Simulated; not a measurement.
**What other settings do to the phonons of CoH3 (Pm-3m)**

Which inputs matter for the phonons of CoH3 (Pm-3m), and which break the run?

Main program and level: unnamed code; DFT PBE, scalar-relativistic, plane waves, norm-conserving pseudopotentials.

### Step 1. Set-up

It takes space group Pm-3m (No. 221, cubic). Conventional cell: a = 2.612 Å, b = 2.612 Å, c = 2.612 Å, α = 90.00°, β = 90.00°, γ = 90.00°. Nearest to Co lie 12 H at 1.85 Å. Nearest to H lie 8 H at 1.85 Å and 4 Co at 1.85 Å. Farther neighbours are not listed.

As a file:

```cif
data_structure
_symmetry_space_group_name_H-M 'P 1'
_symmetry_Int_Tables_number 1
_cell_length_a 2.6122
_cell_length_b 2.6122
_cell_length_c 2.6122
_cell_angle_alpha 90.000
_cell_angle_beta 90.000
_cell_angle_gamma 90.000
_cell_volume 17.82
loop_
_atom_site_label
_atom_site_type_symbol
_atom_site_fract_x
_atom_site_fract_y
_atom_site_fract_z
_atom_site_occupancy
Co1 Co 0.00000 0.00000 0.00000 1
H2 H 0.00000 0.50000 0.50000 1
H3 H 0.50000 0.00000 0.50000 1
H4 H 0.50000 0.50000 0.00000 1
```

### Step 2. Linear response at the zone centre

The cell comes from relaxations at this level that are not shown. The zone centre is the only wavevector solved here; it holds the modes that light can see, as far as symmetry allows. No field response is asked, since the mesh shows no gap.

input.yaml

```yaml
crystal:
  lattice:
    - [2.6121745813, 0.0, 0.0]
    - [0.0, 2.6121745813, 0.0]
    - [0.0, 0.0, 2.6121745813]
  atoms:
    - { symbol: Co, position: [0.0, 0.0, 0.0] }
    - { symbol: H, position: [0.0, 0.5, 0.5] }
    - { symbol: H, position: [0.5, 0.0, 0.5] }
    - { symbol: H, position: [0.5, 0.5, 0.0] }
kpoints:
  mp_grid: { grid: [16, 16, 16] }
hamiltonian:
  xc: pbe
  pseudopotentials: { kind: nc }
scf:
  occupations: { method: methfessel_paxton, width: 0.2 }
output:
  eigenvalues: true
phonons:
  method: dfpt
```

Launch:

```
$ dft run input.yaml --threads 4 --pin off --max-ram 7168MiB --backend cpu --events-out ev --progress --plain --runs-dir out
```

Numbers of over 12 decimals in the logs are rounded to 6 here.

What it wrote:

```text
zone centre: on kpoints.mp_grid the ground state, and the responses unless they are solved on pairs of k-points, stand on 729 of the mesh's 4096 k-points, reduced under 8 symmetry operations, with k and −k counted as one. Each operation leaves every solved displacement unchanged or reverses it
Engine: dft, aarch64-unknown-linux-gnu
Pseudopotentials: kind: nc
Pseudopotential: Co, nc, valence charge 17, recommended cutoff 1306.14654 eV (normal), Co.nc.paw (PseudoDojo's, or run here from an input of PseudoDojo's: the run reads no file of this project's for it)
Pseudopotential: H, nc, valence charge 1, recommended cutoff 979.609905 eV (normal), H.nc.paw
Functional definition: PBE
  parameter kappa = 0.804
  parameter beta = 0.066725
  exchange = pbe_x(kappa = kappa, mu = beta*pi^2/3)
  correlation = pbe_c(beta = beta)
Crystal: 4 atoms, lattice volume = 17.824 Å³
Basis set: ecut = 1306.14654 eV, 1935 PW (Γ), exchange–correlation on 64×64×64 points (8 copies of the dense FFT grid, shifted against one another)
Bands: 14, of which v1, the nominal top of the filled ones, is band 10 counted from 1 (9 counted from 0)
Symmetry: 48 space group operations
k-points: 729 of 4096 (irreducible under 8 space group operations)
Non-local potential: Co, projectors of the file, l = 0: 2, l = 1: 2, l = 2: 2
Non-local potential: H, projectors of the file, l = 0: 2, l = 1: 1
Initial density: superposition of atomic densities (chi_scale 0.1, normalization cell, long waves kept (reshape's long-wave potential 0.00 eV rms))
Initial wavefunctions: pseudopotential atomic-orbital guess
Functional: x = pbe(κ = 0.804, μ = 0.219515), c = pbe(β = 0.066725)
SCF iter   1: F=—  HF=-4210.979932 eV  |F-HF|=—  |Δ(HF+E_count)|=         —  Δρ=8.76e-2  dr2=2.99e-1  ethr=3.10e-3  ⟨swp⟩=5.4  Hψ=48631  notcnv=0
preconditioner: auto → none  [metal: Δε(μ)=0.042 eV  Ē_g=10.473 eV  σ=0.200 eV  W_gap=0.18  n_scr=6 (ndim 8)  ℏωp=30.5 eV  f_vac=0.000  D(μ)=0.69/eV (n_scr^D=6)  sad-step TF]
SCF iter   2: F=—  HF=-4210.932120 eV  |F-HF|=—  |Δ(HF+E_count)|=   4.78e-2  S|Δr|=    0.00e0  Δρ=4.80e-2  dr2=9.92e-2  ethr=1.50e-3  ⟨swp⟩=1.0  Hψ=16038  notcnv=0
SCF iter   3: F=—  HF=-4210.971788 eV  |F-HF|=—  |Δ(HF+E_count)|=   3.97e-2  S|Δr|=    0.00e0  Δρ=4.80e-2  dr2=3.18e-1  ethr=4.96e-4  ⟨swp⟩=2.0  Hψ=19111  notcnv=0  defer=1  recentre
SCF iter   4: F=—  HF=-4210.915488 eV  |F-HF|=—  |Δ(HF+E_count)|=   5.63e-2  S|Δr|=    0.00e0  Δρ=7.98e-3  dr2=4.77e-3  ethr=4.96e-4  ⟨swp⟩=2.6  Hψ=22105  notcnv=0
SCF iter   5: F=—  HF=-4210.915369 eV  |F-HF|=—  |Δ(HF+E_count)|=   1.19e-4  S|Δr|=    0.00e0  Δρ=2.86e-4  dr2=7.36e-6  ethr=2.39e-5  ⟨swp⟩=2.1  Hψ=14600  notcnv=0
SCF iter   6: F=—  HF=-4210.915371 eV  |F-HF|=—  |Δ(HF+E_count)|=   2.37e-6  S|Δr|=    0.00e0  Δρ=6.18e-5  dr2=2.01e-7  ethr=3.68e-8  ⟨swp⟩=2.2  Hψ=16949  notcnv=0
SCF iter   7: F=—  HF=-4210.915366 eV  |F-HF|=—  |Δ(HF+E_count)|=   5.48e-6  S|Δr|=    0.00e0  Δρ=7.42e-6  dr2=3.30e-9  ethr=1.00e-9  ⟨swp⟩=2.2  Hψ=14860  notcnv=0
SCF iter   8: F=—  HF=-4210.915366 eV  |F-HF|=—  |Δ(HF+E_count)|=  6.90e-10  S|Δr|=    0.00e0  Δρ=6.41e-7  dr2=3.37e-11  ethr=1.65e-11  ⟨swp⟩=2.2  Hψ=16606  notcnv=0
SCF iter   9: F=-4210.915366 eV  HF=-4210.915366 eV  |F-HF|=1.82e-12  |Δ(HF+E_count)|=    0.00e0  S|Δr|=    0.00e0  Δρ=1.02e-7  dr2=3.23e-13  ethr=1.00e-12  ⟨swp⟩=7.4  Hψ=57301  notcnv=0
SCF 1 converged in 9 iterations: F = -4210.915366 eV  dr2 = 3.23e-13
DFPT response loops at Γ: preconditioner auto → Kerker (q_TF=auto, 2.781 Å⁻¹) (partly filled bands, converged f_vac=0.000); β = 1.00, the filter's whole step (`scf.mixing.beta` (0.50) is not read by the response loops under this deck's `scf.mixing.preconditioner`; to damp them name `kerker` or `kerker_dos`, under which they read `scf.mixing.beta`, and type it under 1.00, their step now; both keys bind the ground state too); Broyden in place of MSR1
SCF converged after 9 iterations
Stability not checked: this state was not tested for a lower state beside it, because cold or Methfessel-Paxton smearing, or corrected tetrahedra, fill the levels in a way that the test cannot read (fill_not_monotonic; see scf.lower_state_search)
Free energy (F): -4210.915366 eV
Harris-Foulkes:  -4210.915366 eV  (|F-HF|=1.82e-12)
Internal energy: -4210.916673 eV  (E = F + TS)
E sigma→0 (E₀):  -4210.915693 eV
Entropy (-TS):   0.001307 eV (0.327 meV/atom)
Fermi energy:    14.125339 eV
Step filling:    the computed levels leave a gap of 0.0365 eV = 0.2 smearing widths at the electron count; against every level under it full and every level over it empty, smearing changes F+E_penalty+E_count by +0.384 meV and its σ→0 estimate by +0.057 meV
--- Per-component energies (eV) ---
  E_band       = -309.446372
  E_kinetic    = 1893.223199
  E_local      = -3596.802477  (includes V_loc(G=0)·N_el)
  E_nonlocal   = -520.492405
  E_hartree    = 1262.683905
  E_xc         = -792.593206
  E_vxc        = -610.742522  (∫ρ·V_xc dr)
  E_ewald      = -2456.935688
  E_smearing   = 0.001307  (= −TS)
  E_closure    = 0.000000  (closes the sum)
  Σ components = -4210.915366   (vs F -4210.915366, Δ=0.00e0)
--- Band table (eV; the first three rows and the last of 729) ---
  k-point 0: bands = [... 6 lower, 9.4134, 13.2515, 13.2515, 13.2515, 19.9587, 19.9587, 24.4664, 24.4664]
  k-point 1: bands = [... 6 lower, 9.4574, 13.2061, 13.2061, 13.2547, 19.4038, 19.8850, 24.5995, 24.5995]
  k-point 2: bands = [... 6 lower, 9.5860, 13.0801, 13.0801, 13.2636, 18.1975, 19.6706, 24.9888, 24.9888]
  k-point 728: bands = [... 6 lower, 7.7665, 13.8564, 13.8564, 18.3204, 18.3204, 18.3204, 19.1189, 19.1189]
--- Phonons (Γ-DFPT): 3 representative perturbations + reference, on 729 of 4096 k-points (Σ response iterations 10) ---
  k mesh reduced under 8 symmetry operations, with k and −k counted as one. Each operation leaves every solved displacement unchanged or reverses it
  ASR residual: 2.008e-4 → 0.000e0 eV/Å²; symmetrization residual: 9.097e-6 eV/Å²
  ASR residual per site (eV/Å²): 2.01e-4 6.68e-6 6.68e-6 6.68e-6
  Γ frequencies (cm⁻¹): -352.32 -352.32 -352.32 0.00 0.00 0.00 198.14 198.14 198.14 1049.35 1049.35 1049.35
  non-analytic LO–TO correction: not included (Born effective charges unavailable; polar crystals: no LO–TO splitting at Γ)
```

Run time: 59 s. Hardware: 4 threads of Arm Neoverse V1, shared host; peak memory 2.1 GiB; 3.8 min of CPU time.

This run has no spin polarisation, although Co can carry a moment.

This step gave:

* volume per atom: 4.456 Å³
* gap on the k-mesh: 0 eV
* sum-rule residual before enforcement: 2.01e-4 eV/Å²
* point group: m-3m
* highest optical mode at the zone centre (no LO-TO term): 1049 cm⁻¹
* lowest optical zone-centre mode: -352.3 cm⁻¹

Patterns of degenerate modes are one choice out of their space. Modes at Γ, with each element's share of the kinetic energy (negative means imaginary):

```tsv
mode	frequency (cm⁻¹)	symmetry	Co %	H %
1	-352.3	T1u	5	95
2	-352.3	T1u	5	95
3	-352.3	T1u	5	95
4	0.0	acoustic	95	5
5	0.0	acoustic	95	5
6	0.0	acoustic	95	5
7	198.1	T2u	0	100
8	198.1	T2u	0	100
9	198.1	T2u	0	100
10	1049.3	T1u	0	100
11	1049.3	T1u	0	100
12	1049.3	T1u	0	100
```

Displacements in mode 3 (-352.3 cm⁻¹), the largest set to 1:
```
Co1  0.00  0.00 -0.04
H2   0.00 -0.06  1.00
H3   0.00 -0.03  1.00
H4   0.00 -0.06  0.51
```

Displacements in mode 12 (1049.3 cm⁻¹), the largest set to 1:
```
Co1  0.00  0.00 -0.01
H2   0.00  0.00 -0.26
H3   0.00  0.01 -0.26
H4   0.00  0.00  1.00
```

Before it was imposed, the acoustic sum rule was missed by 2.0e-4 eV/Å². Small misses are needed for a sound result but don't prove that mesh and cutoff are converged. The lowest optical mode is imaginary, 352.3i cm⁻¹, so the energy falls along it.

### Step 3. Test: Raman by displacements

The change under test: Raman by displacements. Against the base run the input also has a cap on SCF iterations.

input.yaml: that of step 2 with these lines changed.

```diff
@@ -17,2 +17,3 @@
   occupations: { method: methfessel_paxton, width: 0.2 }
+  max_iter: 90
 output:
@@ -20,2 +21,4 @@
 phonons:
-  method: dfpt
+  method: fd
+  supercell: [1, 1, 1]
+  raman: true
```

What it wrote:

```text
Error: invalid value for `phonons.raman`: set with method: fd — Raman tensors are formed of the response to a field inside a basis, which finite displacements do not solve; remove raman or use method: dfpt
```

It took 0.02 s on 4 threads; peak memory 0.031 GiB.

The input was rejected at the start.

The program's message: “Error: invalid value for `phonons.raman`: set with method: fd — Raman tensors are formed of the response to a field inside a basis, which finite displacements do not solve; remove raman or use method: …”

The fault put into the input: Raman tensors asked of finite displacements.

### Step 4. Test: shifted k mesh

The change under test: shifted k mesh. A shifted mesh samples other points and can lower the symmetry. Against the base run the input also has a 2×2×2 q mesh.

input.yaml, the sections that differ from step 3:

```yaml
kpoints:
  mp_grid: { grid: [16, 16, 16], shift: [0.5, 0.5, 0.5] }
scf:
  occupations: { method: methfessel_paxton, width: 0.2 }
phonons:
  method: dfpt
  qmesh: [2, 2, 2]
  temperatures: { t_max: 1000, t_step: 50 }
  qpath:
    path:
      - [[0.0, 0.0, 0.0], [0.0, 0.5, 0.0], [0.5, 0.5, 0.0], [0.0, 0.0, 0.0], [0.5, 0.5, 0.5], [0.0, 0.5, 0.0]]
      - [[0.5, 0.5, 0.5], [0.5, 0.5, 0.0]]
    npoints: 10
# crystal, hamiltonian, output: as in step 3
```

What it wrote:

```text
[...]
Crystal: 4 atoms, lattice volume = 17.824 Å³
Basis set: ecut = 1306.14654 eV, 1935 PW (Γ), exchange–correlation on 64×64×64 points (8 copies of the dense FFT grid, shifted against one another)
Bands: 14, of which v1, the nominal top of the filled ones, is band 10 counted from 1 (9 counted from 0)
Symmetry: 48 space group operations
k-points: 120 of 4096
[...]
SCF iter   1: F=—  HF=-4210.980471 eV  |F-HF|=—  |Δ(HF+E_count)|=         —  Δρ=8.81e-2  dr2=2.99e-1  ethr=3.10e-3  ⟨swp⟩=5.4  Hψ=8034  notcnv=0
[...]
SCF iter   9: F=-4210.915906 eV  HF=-4210.915906 eV  |F-HF|=1.82e-12  |Δ(HF+E_count)|=  6.64e-11  S|Δr|=    0.00e0  Δρ=4.81e-8  dr2=6.39e-14  ethr=1.00e-12  ⟨swp⟩=8.0  Hψ=9544  notcnv=0
SCF 1 converged in 9 iterations: F = -4210.915906 eV  dr2 = 6.39e-14
k-points: 165 of 4096
[...]
iter 1 solved again at ethr=1.62e-8 eV; its pass at ethr=3.10e-3 eV (dr2=3.25e-6 eV) is discarded
[...]
SCF iter   6: F=-4210.915366 eV  HF=-4210.915366 eV  |F-HF|=1.82e-12  |Δ(HF+E_count)|=  3.91e-11  S|Δr|=    0.00e0  Δρ=4.52e-7  dr2=7.29e-12  ethr=1.00e-12  ⟨swp⟩=2.6  Hψ=8429  notcnv=0
SCF 2 converged in 6 iterations: F = -4210.915366 eV  dr2 = 7.29e-12
phonons: the bands overlap, so this run is a metal and interpolates without the dipole-dipole term. If the crystal is really an insulator or semiconductor, its LO-TO splitting is missing
NSCF: frozen V_eff on 120 k-points
[...]
DFPT response loops at q = (0, 0, 0) (fractional): preconditioner auto → Kerker (q_TF=auto, 2.781 Å⁻¹) (partly filled bands, converged f_vac=0.000); β = 1.00, the filter's whole step (`scf.mixing.beta` (0.50) is not read by the response loops under this deck's `scf.mixing.preconditioner`; to damp them name `kerker` or `kerker_dos`, under which they read `scf.mixing.beta`, and type it under 1.00, their step now; both keys bind the ground state too); Broyden in place of MSR1
[...]
SCF converged after 9 iterations
[...]
Free energy (F): -4210.915906 eV
[...]
Internal energy: -4210.917938 eV  (E = F + TS)
E sigma→0 (E₀):  -4210.916414 eV
Entropy (-TS):   0.002032 eV (0.508 meV/atom)
Fermi energy:    14.118778 eV
[...]
--- Band table (eV; the first three rows and the last of 120) ---
  k-point 0: bands = [... 6 lower, 9.4234, 13.2223, 13.2307, 13.2307, 19.7176, 19.7176, 24.2481, 24.7873]
  k-point 1: bands = [... 6 lower, 9.5103, 13.1348, 13.1401, 13.2357, 18.8011, 19.6016, 24.1985, 25.0201]
  k-point 2: bands = [... 6 lower, 9.6776, 12.9772, 12.9784, 13.2474, 17.5359, 19.3703, 24.4941, 25.4788]
  k-point 119: bands = [... 6 lower, 7.8059, 13.7899, 13.7899, 17.3375, 18.0036, 18.0036, 19.5659, 19.5659]
--- Phonons (Γ-DFPT): 3 representative perturbations + reference (Σ response iterations 9) ---
  ASR residual: 1.387e-5 → 0.000e0 eV/Å²; symmetrization residual: 8.219e-7 eV/Å²
  ASR residual per site (eV/Å²): 1.39e-5 2.22e-6 2.22e-6 2.22e-6
[...]
--- Phonons (arbitrary-q DFPT): 4 irreducible q on the 2×2×2 mesh ---
  q = [0.0000, 0.0000, 0.0000] (star 1, of the zone-centre solve; hermiticity 4.67e-7, symmetrization 3.76e-14): -353.08 -353.08 -353.08 -0.00 0.00 0.00 198.52 198.52 198.52 1049.30 1049.30 1049.30
  q = [0.0000, 0.0000, -0.5000] (star 3, 7 solved perturbations in 3136 linear systems a pass and spin channel, the states on 512 of 4096 k-point pairs; hermiticity 3.23e-8, symmetrization 1.62e-8, the responses' own estimated error 1.1e-5 eV/Å²): -179.68 -179.68 264.53 264.53 319.75 341.16 341.16 447.26 941.17 975.46 994.62 994.62
[...]
sum rule: each row above includes the acoustic sum rule's correction from the zone centre's row sums; it moved no ω² by more than (0.77 cm⁻¹)²
  mesh force constants: q→R imaginary residual 3.07e-18; ASR residual 1.387e-5 → 0.000e0 eV/Å²; symmetrization residual 1.599e-14 eV/Å²
  interpolated dispersion: 62 rows × 12 modes
  density of states and harmonic sums: on the 24×24×24 q-mesh, interpolated from the force constants of a 2×2×2 supercell (no non-analytic term)
  largest difference from the sums on the solved wave vectors: F 3.93e-2 eV, S 4.41e-5 and C_V 2.53e-5 eV/K
  zero-point energy: 0.364081 eV/cell   skipped modes (ω ≤ 0): 1016, of them read as no rigid motion or as one in doubt: 1013 (2.195e0 modes/cell left out, lowest -559.22 cm⁻¹)   left out of the sums: 1.83e-1 of the cell's modes: C_V's classical limit lies that fraction below 3 k_B per atom; for a crystal, a wire or a layer, F and S can be off by more, and a phonons.interpolated_qmesh denser along its periods is the remedy for the sampling
```

Wall time 2.7 min (4 threads); peak memory 1.6 GiB.

Numbers from this step:

```
sum-rule residual before enforcement                    : 1.39e-5 eV/Å²
lowest frequency on the path                            : -559.2 cm⁻¹
highest frequency on the path or at a solved wavevector : 1245 cm⁻¹
lowest optical zone-centre mode                         : -353.1 cm⁻¹
lowest mode on the q mesh (acoustic modes at Γ apart)   : -559.2 cm⁻¹
```

Frequencies (cm⁻¹) solved at each irreducible wavevector; negative means imaginary. Frequencies by wavevector, by row:

```tsv
q in reciprocal lattice units	star	mode 1	mode 2	mode 3	mode 4	mode 10	mode 11	mode 12
0 0 0	1	-353.1	-353.1	-353.1	0	1049	1049	1049
0 0 -0.5	3	-179.7	-179.7	264.5	264.5	975.5	994.6	994.6
0 -0.5 -0.5	3	-312.6	136.7	235.8	235.8	949.7	1033	1245
-0.5 -0.5 -0.5	1	-559.2	-559.2	-559.2	233.1	838.9	838.9	1143
```

Patterns of degenerate modes are one choice out of their space. The modes at Γ (shares of kinetic energy by element, %) (negative means imaginary):

```tsv
mode	frequency (cm⁻¹)	symmetry	Co %	H %
1	-353.1	T1u	5	95
2	-353.1	T1u	5	95
3	-353.1	T1u	5	95
4	0.0	acoustic	95	5
5	0.0	acoustic	95	5
6	0.0	acoustic	95	5
7	198.5	T2u	0	100
8	198.5	T2u	0	100
9	198.5	T2u	0	100
10	1049.3	T1u	0	100
11	1049.3	T1u	0	100
12	1049.3	T1u	0	100
```

With shifted k mesh the modes at Γ move by up to 0.8 cm⁻¹.

(Part 1 of 2 ends here.)

[Logs are printed without paths, hosts, clocks, repeated set-up lines and the standing remarks that a program may print on its own settings, such as how far it seeks lower states.]

[Hosts, paths, dates, database ids (printed as entryN), source tags and the programs' standing remarks are cut or masked in the printed files.]
